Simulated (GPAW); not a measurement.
# Cu K-edge XANES of CdCu2GeSe4 (I-42m)

Aim: the near-edge shape at the Cu K edge of CdCu2GeSe4 (I-42m), and what the core hole does to it.

Program: GPAW 26.7.0. Level of theory: X-ray absorption from dipole matrix elements to empty bands, plane-wave PAW LDA. Results are calculated unless marked as measured.

Most raw output is cut from this account.

**1. Starting point**

It takes space group I-42m (No. 121, tetragonal). Conventional cell: a = 5.748 Å, b = 5.748 Å, c = 11.053 Å, α = 90.00°, β = 90.00°, γ = 90.00°. Nearest to Cd lie 4 Se at 2.65 Å. Nearest to Se lie 1 Ge at 2.38 Å and 2 Cu at 2.41 Å and 1 Cd at 2.65 Å. Nearest to Ge lie 4 Se at 2.38 Å. Cu has 4 Se at 2.41 Å nearest. Farther neighbours and most contacts between anions are not listed.

**2. Ground state of the crystal**

The ground state comes first: it tells whether the system has a gap, which decides how the excited electron is treated.

Contents of scf.py:

```python
import numpy as np
from ase import Atoms
from ase.parallel import parprint, paropen
from gpaw import GPAW, PW, FermiDirac, Mixer, MixerDif, setup_paths
from gpaw.test import gen
setup_paths.insert(0, '.')
gen('Cu', name='nch1s', xcname='LDA', corehole=(1, 0, 0), write_xml=True)
from gpaw.mpi import world
world.barrier()

atoms = Atoms('CdSe4GeCu2',
    cell=[[-2.8741, 2.8741, 5.52665],
     [2.8741, -2.8741, 5.52665],
     [2.8741, 2.8741, -5.52665]],
    scaled_positions=[[0, 0, 0],
     [0.1368, 0.5958, 0],
     [0.8632, 0.8632, 0.459],
     [0.5958, 0.1368, 0],
     [0.4042, 0.4042, 0.541],
     [0.5, 0.5, 0],
     [0.75, 0.25, 0.5],
     [0.25, 0.75, 0.5]],
    pbc=True)
atoms.calc = calc = GPAW(legacy_gpaw=True, mode=PW(430), xc='LDA', setups={6: 'nch1s'},
    kpts={'size': (6, 6, 6), 'gamma': True}, occupations=FermiDirac(0.05),
    charge=0, mixer=Mixer(0.1, 5, 50), maxiter=150,
    convergence={'density': 0.0001}, txt='scf.txt')
energy = atoms.get_potential_energy() + calc.get_reference_energy()
ef = calc.get_fermi_level()
out = dict(energy=energy, fermi=ef, forces=atoms.get_forces().tolist())
parprint(f'all-electron energy {energy:.4f} eV, Fermi level {ef:.4f} eV')
ev = np.array([[calc.get_eigenvalues(k, s) for k in range(len(calc.get_ibz_k_points()))] for s in range(calc.get_number_of_spins())])
out['homo'], out['lumo'], out['counts'] = ev[ev < ef].max(), ev[ev > ef].min(), sorted(set((ev < ef).sum((0, 2)).tolist()))
out['filled'] = (ev[:, 0] < ef).sum(1).tolist()
import json
with paropen('out.json', 'w') as f:
    json.dump(out, f)
```

Run with:

```
> OMP_NUM_THREADS=1 mpirun -n 4 gpaw python scf.py
```

Run time: 53 s. Hardware: 4 MPI ranks of Arm Neoverse V2, shared host; peak memory 0.28 GiB.

The mesh shows no gap, so the system is treated as a metal and the core electron is put at the Fermi level (neutral cell).

**3. Spectrum without a core hole, Cu atom 7**

Without a hole the spectrum is the empty density of states of the right symmetry on the absorber, weighted by matrix elements. It needs only the small cell and serves as the baseline. The data set with a hole of occupation 0 only carries the core orbital.

The absorber has 4 Se at 2.41 Å (tetrahedral, site symmetry -4).

Contents of xas.py:

```python
import numpy as np
from ase import Atoms
from ase.parallel import parprint, paropen
from gpaw import GPAW, PW, FermiDirac, Mixer, MixerDif, setup_paths
from gpaw.test import gen
setup_paths.insert(0, '.')
gen('Cu', name='nch1s', xcname='LDA', corehole=(1, 0, 0), write_xml=True)
from gpaw.mpi import world
world.barrier()

atoms = Atoms('CdSe4GeCu2',
    cell=[[-2.8741, 2.8741, 5.52665],
     [2.8741, -2.8741, 5.52665],
     [2.8741, 2.8741, -5.52665]],
    scaled_positions=[[0, 0, 0],
     [0.1368, 0.5958, 0],
     [0.8632, 0.8632, 0.459],
     [0.5958, 0.1368, 0],
     [0.4042, 0.4042, 0.541],
     [0.5, 0.5, 0],
     [0.75, 0.25, 0.5],
     [0.25, 0.75, 0.5]],
    pbc=True)
atoms.calc = calc = GPAW(legacy_gpaw=True, mode=PW(430), xc='LDA', setups={6: 'nch1s'},
    kpts={'size': (8, 8, 8), 'gamma': True}, occupations=FermiDirac(0.1),
    charge=0, mixer=Mixer(0.1, 5, 50), maxiter=150,
    convergence={'density': 0.0001}, txt='scf.txt')
energy = atoms.get_potential_energy() + calc.get_reference_energy()
ef = calc.get_fermi_level()
out = dict(energy=energy, fermi=ef, forces=atoms.get_forces().tolist())
parprint(f'all-electron energy {energy:.4f} eV, Fermi level {ef:.4f} eV')
ev = np.array([[calc.get_eigenvalues(k, s) for k in range(len(calc.get_ibz_k_points()))] for s in range(calc.get_number_of_spins())])
out['homo'], out['lumo'], out['counts'] = ev[ev < ef].max(), ev[ev > ef].min(), sorted(set((ev < ef).sum((0, 2)).tolist()))
out['filled'] = (ev[:, 0] < ef).sum(1).tolist()

from ase.units import Ha
from gpaw.xas import dipole_matrix_elements
nb = int(calc.get_number_of_electrons() / 2) + 111
top, nb = nb, nb + 8 + nb // 12
nscf = calc.fixed_density(kpts={'size': (6, 6, 6), 'gamma': True}, nbands=nb,
    convergence={'bands': top, 'eigenstates': 1e-5}, maxiter=60, txt='nscf.txt')
cell = atoms.cell.array
ops = [cell.T @ U.T @ np.linalg.inv(cell.T) for U in nscf.wfs.kd.symmetry.op_scc]
E = np.arange(-25, 34, 0.1)
fwhm = np.interp(E, [4, 25], [1.55, 3.5])
Y, X, zero, highest = 0, 0, 1e9, 1e9
for spin in range(nscf.get_number_of_spins()):
    wfs = nscf.wfs
    A = dipole_matrix_elements(wfs.setups[6])
    eps = np.zeros((wfs.kd.nibzkpts, nb))
    d = np.zeros((3, A.shape[1], wfs.kd.nibzkpts, nb), complex)
    for kpt in wfs.kpt_u:
        if kpt.s == spin and 6 in kpt.P_ani:
            eps[kpt.k] = kpt.eps_n * Ha
            d[:, :, kpt.k] = (kpt.weight * wfs.nspins / 2) ** 0.5 * np.inner(A, kpt.P_ani[6])
    world.sum(eps)
    world.sum(d)
    T = np.einsum('amkn,bmkn->abkn', d, d.conj()).real
    T = sum(np.einsum('ai,ijkn,bj->abkn', R, T, R) for R in ops) / len(ops)
    empty = eps > ef
    zero, highest = min(zero, eps[empty].min()), min(highest, eps[:, top - 1].min())
    lines = [(eps, T, empty)] if spin == 0 else lines + [(eps, T, empty)]
for eps, T, empty in lines:
    f = np.einsum('aakn->akn', T).reshape(3, -1)
    x = eps.ravel() - zero
    w = np.interp(x, E, fwhm) / 2.35482
    g = np.exp(-0.5 * ((E[:, None] - x) / w) ** 2) / (w * (2 * np.pi) ** 0.5)
    Y = Y + (f * empty.ravel()) @ g.T
    X = X + (f * ~empty.ravel()) @ g.T
out.update(E=E.round(2).tolist(), xas=Y.tolist(), xes=X.tolist(), zero=zero, valid=highest - zero, nk=len(eps), nb=nb)
for i in range(0, len(E), 10):
    parprint(f'{E[i]:7.2f}', *(f'{v:10.3e}' for v in Y[:, i]))
import json
with paropen('out.json', 'w') as f:
    json.dump(out, f)
```

Run with:

```
> OMP_NUM_THREADS=1 mpirun -n 4 gpaw python xas.py
```

Run time: 3.7 min. Hardware: 4 MPI ranks; peak memory 0.53 GiB.

The Cu K spectrum, Cu atom 7, no core hole (energy from the lowest empty level; intensity scaled to a mean of 1 over the first 20 eV; polarised curves are means over the symmetry-equivalent atoms):

```csv
E (eV),isotropic,ε ⊥ c,ε ∥ c
-2.0,0.00,0.00,0.00
-1.5,0.00,0.00,0.00
-1.0,0.00,0.00,0.00
-0.5,0.01,0.01,0.00
0.0,0.03,0.04,0.01
0.5,0.06,0.08,0.03
1.0,0.11,0.13,0.06
1.5,0.18,0.22,0.11
2.0,0.27,0.31,0.19
2.5,0.35,0.37,0.31
3.0,0.40,0.37,0.45
3.5,0.45,0.38,0.61
4.0,0.56,0.44,0.79
4.5,0.69,0.56,0.95
5.0,0.82,0.69,1.07
5.5,0.96,0.87,1.16
6.0,1.13,1.09,1.23
6.5,1.28,1.29,1.27
7.0,1.34,1.38,1.25
7.5,1.30,1.37,1.16
8.0,1.22,1.29,1.07
8.5,1.15,1.22,1.02
9.0,1.12,1.16,1.04
9.5,1.09,1.10,1.06
10.0,1.04,1.04,1.05
10.5,1.02,1.02,1.02
11.0,1.06,1.08,1.03
11.5,1.18,1.21,1.12
12.0,1.34,1.37,1.28
12.5,1.49,1.50,1.46
13.0,1.57,1.56,1.58
13.5,1.56,1.54,1.60
14.0,1.49,1.47,1.53
14.5,1.39,1.38,1.41
15.0,1.29,1.28,1.30
15.5,1.21,1.22,1.21
16.0,1.17,1.18,1.16
16.5,1.15,1.16,1.13
17.0,1.15,1.16,1.12
17.5,1.15,1.17,1.12
18.0,1.15,1.16,1.12
18.5,1.14,1.15,1.12
19.0,1.13,1.13,1.12
19.5,1.11,1.10,1.11
20.0,1.08,1.08,1.09
20.5,1.06,1.06,1.07
21.0,1.04,1.04,1.04
21.5,1.02,1.02,1.02
22.0,1.02,1.02,1.01
22.5,1.01,1.02,1.00
23.0,1.02,1.02,1.00
23.5,1.02,1.03,1.01
24.0,1.03,1.04,1.01
24.5,1.04,1.04,1.02
25.0,1.05,1.05,1.04
25.5,1.06,1.06,1.05
26.0,1.07,1.07,1.07
26.5,1.08,1.08,1.09
27.0,1.10,1.09,1.11
27.5,1.11,1.10,1.12
28.0,1.12,1.12,1.14
28.5,1.13,1.12,1.15
29.0,1.14,1.13,1.15
29.5,1.14,1.13,1.15
30.0,1.13,1.13,1.14
30.5,1.12,1.12,1.13
31.0,1.11,1.11,1.11
31.5,1.10,1.10,1.10
32.0,1.10,1.10,1.08
```

Main maxima below 30 eV (height): 7.0 eV (1.34), 13.2 eV (1.58) and 29.2 eV (1.14). A K edge sees empty p states on the absorber.

The same matrix elements for filled bands give the Cu K emission of Cu atom 7 (ground-state approximation; energy from the lowest empty level, largest value 1):

```csv
E (eV),emission
-24.00,0.00
-23.25,0.00
-22.50,0.00
-21.75,0.00
-21.00,0.00
-20.25,0.00
-19.50,0.00
-18.75,0.00
-18.00,0.00
-17.25,0.00
-16.50,0.00
-15.75,0.01
-15.00,0.06
-14.25,0.15
-13.50,0.16
-12.75,0.05
-12.00,0.01
-11.25,0.00
-10.50,0.01
-9.75,0.03
-9.00,0.06
-8.25,0.05
-7.50,0.02
-6.75,0.04
-6.00,0.17
-5.25,0.44
-4.50,0.85
-3.75,0.96
-3.00,0.60
-2.25,0.60
-1.50,0.82
-0.75,0.62
0.00,0.19
0.75,0.02
1.50,0.00
2.25,0.00
3.00,0.00
```

Emission maxima: -13.8 eV (0.18), -4.0 eV (1.00) and -1.4 eV (0.83).

**4. Reference energy of the supercell**

The photon energy needs a difference of total energies, so the cell and mesh of the coming hole run are first run without a hole.

scf.py, as its differences from that of step 2:

```diff
@@ -10,17 +10,25 @@
 
-atoms = Atoms('CdSe4GeCu2',
+atoms = Atoms('Cd2Se8Ge2Cu4',
     cell=[[-2.8741, 2.8741, 5.52665],
      [2.8741, -2.8741, 5.52665],
-     [2.8741, 2.8741, -5.52665]],
+     [5.7482, 5.7482, 0]],
     scaled_positions=[[0, 0, 0],
+     [0.5, 0.5, 0.5],
      [0.1368, 0.5958, 0],
-     [0.8632, 0.8632, 0.459],
+     [0.6368, 0.0958, 0.5],
+     [0.6337, 0.6337, 0.2295],
+     [0.1337, 0.1337, 0.7295],
      [0.5958, 0.1368, 0],
-     [0.4042, 0.4042, 0.541],
+     [0.0958, 0.6368, 0.5],
+     [0.1337, 0.1337, 0.2705],
+     [0.6337, 0.6337, 0.7705],
      [0.5, 0.5, 0],
-     [0.75, 0.25, 0.5],
-     [0.25, 0.75, 0.5]],
+     [0, 0, 0.5],
+     [0.5, 0, 0.25],
+     [0, 0.5, 0.75],
+     [0, 0.5, 0.25],
+     [0.5, 0, 0.75]],
     pbc=True)
-atoms.calc = calc = GPAW(legacy_gpaw=True, mode=PW(430), xc='LDA', setups={6: 'nch1s'},
-    kpts={'size': (6, 6, 6), 'gamma': True}, occupations=FermiDirac(0.05),
+atoms.calc = calc = GPAW(legacy_gpaw=True, mode=PW(430), xc='LDA', setups={12: 'nch1s'},
+    kpts={'size': (4, 4, 3), 'gamma': True}, occupations=FermiDirac(0.1),
     charge=0, mixer=Mixer(0.1, 5, 50), maxiter=150,
```

Run with:

```
> OMP_NUM_THREADS=1 mpirun -n 4 gpaw python scf.py
```

Run time: 1.9 min. Hardware: 4 MPI ranks; peak memory 0.41 GiB; 7.6 min of CPU time.

Reference energy: -1126119.414 eV with the cores included.

**5. Spectrum with XCH, Cu atom 7**

The holes are 6.9 Å apart. In GPAW the data set carries the hole's charge, so charge=0 means a charged cell and charge=-1 a neutral one. The excited electron is kept in the cell, where it fills the lowest empty states and screens the hole. After the field has converged, empty bands are computed with the density fixed and the dipole matrix elements are summed.

xas.py, as its differences from that of step 3:

```diff
@@ -6,3 +6,3 @@
 setup_paths.insert(0, '.')
-gen('Cu', name='nch1s', xcname='LDA', corehole=(1, 0, 0), write_xml=True)
+gen('Cu', name='fch1s', xcname='LDA', corehole=(1, 0, 1), write_xml=True)
 from gpaw.mpi import world
@@ -10,18 +10,26 @@
 
-atoms = Atoms('CdSe4GeCu2',
+atoms = Atoms('Cd2Se8Ge2Cu4',
     cell=[[-2.8741, 2.8741, 5.52665],
      [2.8741, -2.8741, 5.52665],
-     [2.8741, 2.8741, -5.52665]],
+     [5.7482, 5.7482, 0]],
     scaled_positions=[[0, 0, 0],
+     [0.5, 0.5, 0.5],
      [0.1368, 0.5958, 0],
-     [0.8632, 0.8632, 0.459],
+     [0.6368, 0.0958, 0.5],
+     [0.6337, 0.6337, 0.2295],
+     [0.1337, 0.1337, 0.7295],
      [0.5958, 0.1368, 0],
-     [0.4042, 0.4042, 0.541],
+     [0.0958, 0.6368, 0.5],
+     [0.1337, 0.1337, 0.2705],
+     [0.6337, 0.6337, 0.7705],
      [0.5, 0.5, 0],
-     [0.75, 0.25, 0.5],
-     [0.25, 0.75, 0.5]],
+     [0, 0, 0.5],
+     [0.5, 0, 0.25],
+     [0, 0.5, 0.75],
+     [0, 0.5, 0.25],
+     [0.5, 0, 0.75]],
     pbc=True)
-atoms.calc = calc = GPAW(legacy_gpaw=True, mode=PW(430), xc='LDA', setups={6: 'nch1s'},
-    kpts={'size': (8, 8, 8), 'gamma': True}, occupations=FermiDirac(0.1),
-    charge=0, mixer=Mixer(0.1, 5, 50), maxiter=150,
+atoms.calc = calc = GPAW(legacy_gpaw=True, mode=PW(430), xc='LDA', setups={12: 'fch1s'},
+    kpts={'size': (4, 4, 3), 'gamma': True}, occupations=FermiDirac(0.1),
+    charge=-1, mixer=Mixer(0.1, 5, 50), maxiter=150,
     convergence={'density': 0.0001}, txt='scf.txt')
@@ -37,5 +45,5 @@
 from gpaw.xas import dipole_matrix_elements
-nb = int(calc.get_number_of_electrons() / 2) + 111
+nb = int(calc.get_number_of_electrons() / 2) + 219
 top, nb = nb, nb + 8 + nb // 12
-nscf = calc.fixed_density(kpts={'size': (6, 6, 6), 'gamma': True}, nbands=nb,
+nscf = calc.fixed_density(kpts={'size': (4, 4, 3), 'gamma': True}, nbands=nb,
     convergence={'bands': top, 'eigenstates': 1e-5}, maxiter=60, txt='nscf.txt')
@@ -43,3 +51,3 @@
 ops = [cell.T @ U.T @ np.linalg.inv(cell.T) for U in nscf.wfs.kd.symmetry.op_scc]
-E = np.arange(-25, 34, 0.1)
+E = np.arange(-6, 34, 0.1)
 fwhm = np.interp(E, [4, 25], [1.55, 3.5])
@@ -48,3 +56,3 @@
     wfs = nscf.wfs
-    A = dipole_matrix_elements(wfs.setups[6])
+    A = dipole_matrix_elements(wfs.setups[12])
     eps = np.zeros((wfs.kd.nibzkpts, nb))
@@ -52,5 +60,5 @@
     for kpt in wfs.kpt_u:
-        if kpt.s == spin and 6 in kpt.P_ani:
+        if kpt.s == spin and 12 in kpt.P_ani:
             eps[kpt.k] = kpt.eps_n * Ha
-            d[:, :, kpt.k] = (kpt.weight * wfs.nspins / 2) ** 0.5 * np.inner(A, kpt.P_ani[6])
+            d[:, :, kpt.k] = (kpt.weight * wfs.nspins / 2) ** 0.5 * np.inner(A, kpt.P_ani[12])
     world.sum(eps)
```

Run with:

```
> OMP_NUM_THREADS=1 mpirun -n 4 gpaw python xas.py
```

It took 11 min on 4 MPI ranks; peak memory 0.87 GiB; 42 min of CPU time.

The Cu K spectrum, Cu atom 7, excited-electron core hole (neutral cell) (energy from the lowest empty level; intensity scaled to a mean of 1 over the first 20 eV; polarised curves are means over the symmetry-equivalent atoms):

```csv
E (eV),isotropic,ε ⊥ c,ε ∥ c
-2.0,0.00,0.00,0.00
-1.0,0.01,0.01,0.00
0.0,0.09,0.12,0.04
1.0,0.31,0.35,0.23
2.0,0.56,0.52,0.63
3.0,0.75,0.58,1.10
4.0,1.10,0.94,1.43
5.0,1.35,1.35,1.35
6.0,1.43,1.55,1.18
7.0,1.16,1.24,1.00
8.0,1.02,1.05,0.94
9.0,0.96,0.96,0.97
10.0,1.01,1.02,0.97
11.0,1.29,1.31,1.25
12.0,1.46,1.44,1.49
13.0,1.27,1.24,1.31
14.0,1.04,1.05,1.02
15.0,0.96,0.97,0.95
16.0,0.96,0.96,0.95
17.0,0.96,0.97,0.93
18.0,0.93,0.93,0.93
19.0,0.89,0.88,0.91
20.0,0.88,0.88,0.89
21.0,0.89,0.89,0.88
22.0,0.88,0.89,0.87
23.0,0.89,0.89,0.88
24.0,0.91,0.91,0.91
25.0,0.94,0.93,0.94
26.0,0.97,0.96,0.98
27.0,0.99,0.98,1.00
28.0,0.99,0.98,1.00
29.0,0.96,0.96,0.97
30.0,0.94,0.94,0.94
31.0,0.95,0.95,0.94
32.0,0.97,0.98,0.95
```

Main maxima below 30 eV (height): 5.8 eV (1.45), 12.0 eV (1.46) and 27.4 eV (0.99). 

The total-energy difference is 8991.62 eV. One term is added: -29.79 eV, since the hole is spin-paired here and a spin-polarised one costs that much less in the free atom (computed apart). The photon energy is then 8961.83 eV. The tabulated edge of the element is 8979 eV. The functional leaves an error in such absolute values: in the free atom LDA prices this hole 18.3 eV below PBE (computed apart), and PBE is itself good to a few eV.

**6. Cell without a hole, the energy reference**

The cell and mesh change for the next run, so it gets a reference energy of its own.

Contents of scf.py:

```python
import numpy as np
from ase import Atoms
from ase.parallel import parprint, paropen
from gpaw import GPAW, PW, FermiDirac, Mixer, MixerDif, setup_paths
from gpaw.test import gen
setup_paths.insert(0, '.')
gen('Cu', name='nch1s', xcname='LDA', corehole=(1, 0, 0), write_xml=True)
from gpaw.mpi import world
world.barrier()

atoms = Atoms('CdSe4GeCu2',
    cell=[[0, -5.7482, 0],
     [-5.7482, 0, 0],
     [2.8741, -2.8741, -5.52665]],
    scaled_positions=[[0, 0, 0],
     [0.5958, 0.4042, 0.2674],
     [0.4042, 0.1368, 0.7326],
     [0.1368, 0.8632, 0.2674],
     [0.8632, 0.5958, 0.7326],
     [0.5, 0.5, 0],
     [0.75, 0.75, 0.5],
     [0.25, 0.25, 0.5]],
    pbc=True)
atoms.calc = calc = GPAW(legacy_gpaw=True, mode=PW(430), xc='LDA', setups={6: 'nch1s'},
    kpts={'size': (5, 5, 5), 'gamma': True}, occupations=FermiDirac(0.1),
    charge=0, mixer=Mixer(0.1, 5, 50), maxiter=150,
    convergence={'density': 0.0001}, txt='scf.txt')
energy = atoms.get_potential_energy() + calc.get_reference_energy()
ef = calc.get_fermi_level()
out = dict(energy=energy, fermi=ef, forces=atoms.get_forces().tolist())
parprint(f'all-electron energy {energy:.4f} eV, Fermi level {ef:.4f} eV')
ev = np.array([[calc.get_eigenvalues(k, s) for k in range(len(calc.get_ibz_k_points()))] for s in range(calc.get_number_of_spins())])
out['homo'], out['lumo'], out['counts'] = ev[ev < ef].max(), ev[ev > ef].min(), sorted(set((ev < ef).sum((0, 2)).tolist()))
out['filled'] = (ev[:, 0] < ef).sum(1).tolist()
import json
with paropen('out.json', 'w') as f:
    json.dump(out, f)
```

Run with:

```
> OMP_NUM_THREADS=1 mpirun -n 4 gpaw python scf.py
```

The job ended after 37 s (4 MPI ranks; peak memory 0.27 GiB).

Reference energy: -563059.714 eV with the cores included.

[end of part 1 of 2]

[Logs are printed without paths, hosts, clocks, repeated set-up lines and the standing remarks that a program may print on its own settings, such as how far it seeks lower states.]

[Hosts, paths, dates, database ids (printed as entryN), source tags and the programs' standing remarks are cut or masked in the printed files.]

[Lists of maxima count a maximum above −3 eV only where it reaches 4 % of the highest in the window and stands out from its surroundings by 2 % of it (1.5 % where it reaches 55 %); shoulders and weaker maxima are passed over, and of the rest the first, up to two pre-edge ones and the few strongest are named.]
